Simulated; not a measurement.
# The hydrogen interstitial H_i (antibonding, by C) in SiC (P6_3mc) at charge −1, part 2 of 2

How does the lattice of SiC (P6_3mc) respond to H_i (antibonding, by C) at charge −1, and which states lie at the filling edge? The model is a cell of 108 host atoms with 1 H put in.

Plane-wave PAW DFT, r2SCAN; relaxation and single points of a defect supercell at fixed charge in a uniform background.

So far. Step 2 (Relaxing the atoms, r2SCAN): Among the atoms that came to bonding distance: Si51–Si37 2.47 Å (from 3.03); Si51–Si49 2.47 Å (from 3.03); Si51–Si85 2.47 Å (from 3.03).

## Step 3: Single point

Level of this step: plane-wave PAW DFT, r2SCAN; single point of a charged defect supercell on the structure relaxed with r2SCAN; PAW set soft_1.

The relaxed structure is kept and the sampling changed to a 2×2×2 shifted mesh. This run also reports how far each state near the gap is spread.

The sampling is now a 2×2×2 shifted mesh.

Contents of qm1.point/input.yaml:

```yaml
crystal:
  checkpoint: "../qm1.relax.run"
  host: checkpoint
total_charge: -1
basis:
  ecutwfc: 500
  xc_grid: 2
hamiltonian:
  xc: r2scan
  pseudopotentials: { kind: paw, paw: { folder: soft_1 } }
kpoints:
  mp_grid: { grid: [2, 2, 2], shift: [0.5, 0.5, 0.5] }
scf:
  occupations: { method: fermi_dirac, width: 0.01 }
  max_iter: 60
output:
  forces: true
  eigenvalues: true
  charged_corrections:
    epsilon: [7.09, 7.09, 7.35]
    static_epsilon: [10.43, 10.43, 10.95]
    defect_position: [0.490717, 0.509283, 0.565909]
  eigenstates: { localisation: true }
  populations: true
  band_densities: [{ bands: [v1, v1] }, { bands: [c1, c1] }]
  write_density: true
  write_potential: true
  volumetric_format: npy
checkpoint:
  read: "../qm1.relax.run"
  write: "../qm1.point.run"
  compress: false
  write_wavefunctions: false
  write_every: 100000
```

Started as:

```bash
$ dft run input.yaml --threads 4 --pin off --max-ram 15073MiB --backend cpu --events-out ev --progress --plain --runs-dir out
```

Numbers of over 12 decimals in the logs are rounded to 6 here.

What it wrote:

```text
[...]
crystal.checkpoint: the structure is that of <dir>, a `relax` run, at its step 16: its result, under r2scan at a charge of -1 e; 109 atoms read, 0 with a starting moment; crystal.structure_sha256 for this input is
[...]
Crystal: 109 atoms, lattice volume = 1066.620 Å³
Basis set: ecut = 500 eV, 27187 PW (Γ), exchange–correlation on 144×144×240 points (8 copies of the dense FFT grid, shifted against one another)
Bands: 326, of which v1, the nominal top of the filled ones, is band 217 counted from 1 (216 counted from 0)
Symmetry: 1 space group operations
[...]
k-points: 4 of 8 (time reversal used)
[...]
SCF iter   7: F=-48130.379395 eV  HF=-48130.379395 eV  |F-HF|=6.62e-10  |Δ(HF+E_count)|=   5.57e-8  Δρ=6.54e-7  dr2=5.24e-9  dr2_τ=4.00e-10  ethr=2.30e-11  ⟨swp⟩=15.0  Hψ=9592  notcnv=0
SCF 1 converged in 7 iterations: F = -48130.379395 eV  dr2 = 5.24e-9
[...]
SCF converged after 7 iterations
Free energy (F): -48130.379395 eV
[...]
Internal energy: -48130.379395 eV  (E = F + TS)
E sigma→0 (E₀):  -48130.379395 eV
Fermi energy:    12.332186 eV
[...]
--- Forces (eV/Å), atoms counted from 1 ---
  atom   1  Si     0.00887416     0.02516156     0.05462882
  atom   2  Si    -0.03516625     0.01809069     0.04275940
  [... 12 atoms left out ...]
  atom  15  Si     0.10789866     0.03872023     0.09520200
  [... 7 atoms left out ...]
  atom  23  C     -0.03886764     0.02177791    -0.03348696
  [... 27 atoms left out ...]
  atom  51  Si     0.02698053    -0.00515227     0.13283764
  [... 1 atom left out ...]
  atom  53  Si     0.07595638    -0.03761089     0.04540867
  [... 3 atoms left out ...]
  atom  57  C     -0.11467684     0.06655403    -0.07820745
  [... 1 atom left out ...]
  atom  59  C     -0.02300235     0.00747009    -0.04840432
  [... 3 atoms left out ...]
  atom  63  Si     0.01982997    -0.12080598     0.08958002
  [... 7 atoms left out ...]
  atom  71  C     -0.03837798     0.01463471    -0.03143669
  [... 29 atoms left out ...]
  atom 101  Si     0.06655411    -0.03361348     0.05935065
  [... 7 atoms left out ...]
  atom 109  H     -0.00974961     0.00355243    -0.03183478
  max |Σ_I F_I| component: 1.22e-2 eV/Å
[...]
F Makov-Payne    = n/a  (the rows are of the electrons' constant alone; dft place-levels tells what screens the charge)
[...]
--- Band table (eV) ---
[...]
[... further k-points left out ...]
--- Löwdin populations: 109 sites ---
  site symbol       q [e]
     0     Si      2.9096
     1     Si      2.9059
  [... 12 atoms left out ...]
    14     Si      2.9207
  [... 7 atoms left out ...]
    22      C      5.0068
  [... 27 atoms left out ...]
    50     Si      3.2603
  [... 1 atom left out ...]
    52     Si      2.9072
  [... 3 atoms left out ...]
    56      C      5.0041
  [... 1 atom left out ...]
    58      C      4.9249
  [... 3 atoms left out ...]
    62     Si      2.9207
  [... 7 atoms left out ...]
    70      C      5.0067
  [... 29 atoms left out ...]
   100     Si      2.9071
  [... 7 atoms left out ...]
   108      H      0.8487
  spilling = 0.010810 (of n_electrons = 434.000000)
--- Band densities, each state counted as filled ---
  window                                       electrons  max residual (eV)  cut levels
  bands: [v1, v1]                               2.000000             3.5e-9           0
  bands: [c1, c1]                               2.000000             3.1e-4           0
```

The job ended after 2.9 min (4 threads of Arm Neoverse V2, shared host; peak memory 7.6 GiB).

In the SCF lines HF is the Harris–Foulkes energy and dr2 the Hartree energy of the density residual, in eV; the loop may stop once dr2 is under the threshold and the program's other checks hold. Hψ counts applications of the Hamiltonian.

Under r2SCAN at a 2×2×2 shifted mesh the largest force component on this structure is 0.18 eV/Å, so it isn't at rest in these settings.

From eigenstates.tsv, first k-point; energies on the run's zero. The participation number counts the atoms that a state is spread over, of 109; bands count from 0.

```csv
spin,band,energy (eV),occupation,participation,largest share on,share
both,211,9.356,2.00,67.9,C20,0.03
both,212,9.453,2.00,75.5,C104,0.02
both,213,9.504,2.00,71.9,C81,0.03
both,214,9.603,2.00,65.1,C43,0.04
both,215,9.718,2.00,74.3,C67,0.03
both,216,12.046,2.00,17.8,Si51,0.20
both,217,12.845,0.00,80.5,Si40,0.02
both,218,12.940,0.00,63.3,Si16,0.03
both,219,13.221,0.00,81.0,Si75,0.03
both,220,13.352,0.00,90.3,Si65,0.02
both,221,13.623,0.00,94.1,Si51,0.03
```

Under r2SCAN at the first k-point of a 2×2×2 shifted mesh, the highest filled state is spread over 18 of 109 atoms, and the lowest empty one, 0.80 eV above it, is spread over 80 of 109 atoms.

Löwdin populations of the atoms near the centre, and their excess over far atoms of the same element, which can also hold differences between inequivalent host sites (the log counts sites from 0):

```csv
atom,distance from the centre (Å),electrons,excess
H109,1.09,0.849,-
C59,1.17,4.925,-0.087
Si53,1.87,2.907,-0.011
Si101,1.87,2.907,-0.011
C23,2.25,5.007,-0.005
C71,2.25,5.007,-0.005
C57,2.26,5.004,-0.008
Si51,2.43,3.260,0.342
```

Smooth density of the highest filled band in the ac plane at fractional y = 0.509, through the centre, with atoms of Si and C within 0.45 Å of it.

Ten steps, logarithmic in the rise over the least value, from '0' (0.00 Å⁻³) to '9' (0.16 Å⁻³), each cell a mean:
```
0000000000001111110000000
0000000000122222222100000
0000000001332111123310000
0000000012324555542331000
1101111234247899874343211
2101222245436999862454212
2212221124653566435642112
1111112343245555554233321
0000013443113455431134431
0000001111000111100011110
0000011100001344200000110
0000000110000122100011100
0000000000111111110000000
0000000000000111100000000
0000000000000000000000000
0000000000000000000000000
0000000000000000000000000
0000000000000000000000000
0000000000000010000000000
0000000000000000000000000
0000000000000000000000000
0000000000000000000000000
0000000000010000001000000
0000000000000000000000000
```
Columns run along a (9.1 Å), rows up along c (14.9 Å). Atoms in or near the plane, at fractional coordinates: Si at (0.11, 0.83), Si at (0.11, 0.17), C at (0.11, 0.71), C at (0.11, 0.04), Si at (0.45, 0.83), Si at (0.44, 0.17), C at (0.44, 0.71), C at (0.44, 0.04), Si at (0.77, 0.83), Si at (0.78, 0.17), C at (0.79, 0.71), C at (0.78, 0.04).

Smooth density of the lowest empty band in the ac plane at fractional y = 0.509, through the centre, with atoms of Si and C within 0.45 Å of it.

Values in units of 1e-2 Å⁻³, 13 rows by 16 columns, each cell a mean:
```
0.2 0.1 0.2 0.4 0.5 0.3 0.1 0.1 0.2 0.2 0.1 0.1 0.1 0.4 0.5 0.4
0.0 0.0 0.1 0.1 0.0 0.0 0.0 0.0 0.0 0.0 0.0 0.0 0.1 0.1 0.1 0.0
0.1 0.0 0.1 0.1 0.1 0.1 0.1 0.1 0.1 0.1 0.1 0.0 0.1 0.1 0.1 0.1
0.1 0.1 0.1 0.0 0.1 0.1 0.1 0.1 0.0 0.0 0.0 0.1 0.1 0.0 0.1 0.1
0.0 0.0 0.0 0.1 0.1 0.1 0.0 0.0 0.0 0.1 0.0 0.0 0.0 0.0 0.0 0.1
0.0 0.0 0.0 0.1 0.1 0.0 0.0 0.0 0.0 0.0 0.0 0.0 0.0 0.0 0.1 0.1
0.1 0.1 0.1 0.1 0.1 0.1 0.0 0.0 0.0 0.0 0.1 0.1 0.1 0.1 0.1 0.1
0.1 0.1 0.1 0.2 0.2 0.1 0.0 0.0 0.1 0.1 0.1 0.0 0.1 0.2 0.3 0.2
0.3 0.4 0.6 0.4 0.1 0.2 0.2 0.3 0.4 0.1 0.2 0.4 0.4 0.5 0.2 0.2
0.6 1.0 0.9 0.5 0.2 0.3 0.5 0.6 0.5 0.2 0.5 1.0 1.0 0.7 0.3 0.2
0.2 0.4 0.3 0.2 0.3 0.2 0.3 0.3 0.3 0.2 0.2 0.3 0.4 0.3 0.4 0.2
0.1 0.2 0.1 0.1 0.0 0.1 0.2 0.1 0.1 0.1 0.1 0.1 0.2 0.1 0.1 0.1
0.1 0.5 0.6 0.3 0.3 0.3 0.3 0.5 0.4 0.2 0.1 0.3 0.5 0.5 0.4 0.2
```
Columns run along a (9.1 Å), rows up along c (14.9 Å). Atoms in or near the plane, at fractional coordinates: Si at (0.11, 0.83), Si at (0.11, 0.17), C at (0.11, 0.71), C at (0.11, 0.04), Si at (0.45, 0.83), Si at (0.44, 0.17), C at (0.44, 0.71), C at (0.44, 0.04), Si at (0.77, 0.83), Si at (0.78, 0.17), C at (0.79, 0.71), C at (0.78, 0.04).

Valence density in the ac plane at fractional y = 0.509, through the centre, with atoms of Si and C within 0.45 Å of it. It is the smooth field of the valence electrons, not physical close to the nuclei.

Values in e/Å³, 13 rows by 16 columns, each cell a mean:
```
0.2 0.2 0.2 0.1 0.1 0.2 0.2 0.2 0.1 0.1 0.1 0.2 0.2 0.2 0.1 0.1
0.3 0.3 0.3 0.2 0.2 0.3 0.3 0.3 0.2 0.2 0.2 0.3 0.3 0.3 0.2 0.2
0.3 0.4 0.3 0.2 0.1 0.3 0.4 0.4 0.4 0.3 0.4 0.4 0.4 0.3 0.1 0.2
0.9 1.3 1.0 0.4 0.3 0.7 1.3 1.2 0.7 0.3 0.6 1.1 1.3 0.8 0.3 0.4
0.5 0.6 0.5 0.4 0.3 0.5 0.5 0.4 0.3 0.3 0.3 0.4 0.5 0.5 0.4 0.4
0.3 0.1 0.2 0.7 0.9 0.4 0.1 0.1 0.4 0.8 0.4 0.1 0.1 0.4 0.9 0.8
0.3 0.1 0.2 0.6 0.7 0.4 0.1 0.2 0.6 1.0 0.6 0.2 0.1 0.3 0.7 0.6
0.1 0.1 0.1 0.2 0.2 0.1 0.1 0.1 0.2 0.2 0.2 0.1 0.1 0.1 0.2 0.2
0.2 0.1 0.2 0.3 0.4 0.3 0.2 0.2 0.3 0.4 0.3 0.2 0.2 0.3 0.4 0.4
0.3 0.1 0.2 0.5 0.6 0.4 0.2 0.2 0.4 0.7 0.5 0.2 0.2 0.3 0.6 0.6
0.6 0.3 0.6 1.0 1.0 0.7 0.3 0.4 0.9 1.1 0.9 0.5 0.3 0.7 1.0 1.0
0.4 0.7 0.5 0.2 0.2 0.3 0.6 0.6 0.3 0.2 0.2 0.5 0.6 0.4 0.2 0.2
0.8 1.4 0.9 0.3 0.2 0.5 1.3 1.2 0.4 0.2 0.3 1.0 1.3 0.6 0.2 0.2
```
Columns run along a (9.1 Å), rows up along c (14.9 Å). Atoms in or near the plane, at fractional coordinates: Si at (0.11, 0.83), Si at (0.11, 0.17), C at (0.11, 0.71), C at (0.11, 0.04), Si at (0.45, 0.83), Si at (0.44, 0.17), C at (0.44, 0.71), C at (0.44, 0.04), Si at (0.77, 0.83), Si at (0.78, 0.17), C at (0.79, 0.71), C at (0.78, 0.04).

From the caveats of place-levels on the r2SCAN run of this state at a 2×2×2 shifted mesh, each cut to its opening words:

- charge −1: it parts from the run at its places by a charge that spreads by about 1.6 Å along one vector (1.4 Å or more is wide), by its potential at epsilon [7.09, 7.09, [...]
- charge −1: its alignment with the host at atomic sites is doubtful: the mean over the far sites moves by -0.0602 eV from their farther parts to their nearer, more than [...]

## Step 4: Results

```
charge                                                                 : −1
total moment                                                           : none, the run has no spin polarisation
energy gained in the first finished relaxation of this state as set up : 5.39 eV, from the start as set up
largest displacement from the places given at the start                : 1.09 Å
neighbours of H109                                                     : C 1.07, Si 1.75, Si 2.33, Si 2.33, Si 2.35, C 2.43, C 2.47, C 2.47 Å
highest filled state at the first k-point                              : spread over 18 of 109 atoms
lowest empty state at the first k-point                                : 0.80 eV above it, spread over 80 of 109 atoms
```

In words: At charge −1 the cell relaxes by 5.39 eV from its start (a figure that depends in part on that start) in its first finished relaxation; after the last one (r2SCAN) atoms stand up to 1.09 Å from the places given at the start; at the first k-point the highest filled state is spread over 18 of 109 atoms and the lowest empty one lies 0.80 eV above it. place-levels (r2SCAN) holds charge −1 at 0 μB (lowest) and 2 μB (0.09 eV over the lowest), and puts (0/−1) at 2.17 eV (with band filling) (no change of the lowest state) above the valence top, with a gap of 2.37 eV. The energy fell by 5.390 eV from the randomly displaced start; against the sites as typed, H109 ends farthest off, by 1.09 Å, once the mean shift is taken out. H109 ends 1.09 Å from where it was put, so the defect's name tells the start alone. Against a neutral run at the same places, place-levels reads the difference in charge as wide (1.60 Å where it is widest against the cell, wide from 1.36 Å); the carrier so read can be that of either run. What this leaves open: r2SCAN makes the gap too small and tends to spread out bound carriers; force components of up to 0.18 eV/Å remain in a run at the final settings.

[Logs are printed without paths, hosts, clocks, repeated set-up lines and the standing remarks that a program may print on its own settings, such as how far it seeks lower states.]

[Hosts, paths, dates, database ids (printed as entryN), source tags and the programs' standing remarks are cut or masked in the printed files.]

[A defect's name tells the site on which it was built; relaxed atoms can leave that site.]

[For some hosts the program warned that the k-mesh of the response run may be too coarse for force constants and the static dielectric constant; such warnings are not shown here.]
